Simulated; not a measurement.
# Direct or indirect: ZrSe2 (P-3m1)

```
Zr Se
1.0
     3.79800    0.00000    0.00000
    -1.89900    3.28916    0.00000
     0.00000    0.00000    6.19200
Zr Se
1 2
Direct
  0.00000 0.00000 0.00000
  0.66667 0.33333 0.75000
  0.33333 0.66667 0.25000
```

Method: LDA, independent particles, without spin-orbit coupling, line width 0.1 eV (Gaussian). The band structure gives a fundamental gap of 0.29 eV. The spectrum of vertical transitions near the edge:

```csv
E (eV),"Im ε, E ∥ xy","Im ε, E ∥ z"
0.00,0.00,0.00
0.12,0.00,0.00
0.24,0.00,0.00
0.36,0.00,0.00
0.48,0.00,0.00
0.60,0.00,0.00
0.72,0.00,0.00
0.84,0.02,0.00
0.96,0.73,0.12
1.08,4.98,1.72
1.20,10.35,5.86
1.32,13.46,9.44
1.44,17.39,9.68
1.56,21.75,9.48
1.68,27.59,8.97
1.80,32.21,8.06
1.92,32.24,7.19
2.04,25.83,6.39
2.16,16.79,5.70
```

(1) Is the gap direct or indirect, and about where do vertical transitions set in?

Answers

(1) Indirect, by the band path, whose least direct gap is 0.98 eV. The curves fit this: they stay near zero above 0.29 eV and rise only from about 1.0 eV, though a forbidden direct transition would look alike. Lines are broadened by 0.1 eV, which spreads the edge, and phonons, which would give weak absorption from the fundamental gap up, are left out.

What the underlying runs cost (LDA, ZrSe2, 3 atoms, k-mesh 7×7×4, cutoff 420 eV), all on 4 threads of Intel Xeon Platinum 8375C at 2.90GHz (Ice Lake), shared host:

| run | dense mesh | wall time |
| --- | --- | --- |
| SCF and bands | – | 1.2 s |
| SCF and optical response | 9×9×4 | 42 s |

[Logs are printed without paths, hosts, clocks, repeated set-up lines and the standing remarks that a program may print on its own settings, such as how far it seeks lower states.]
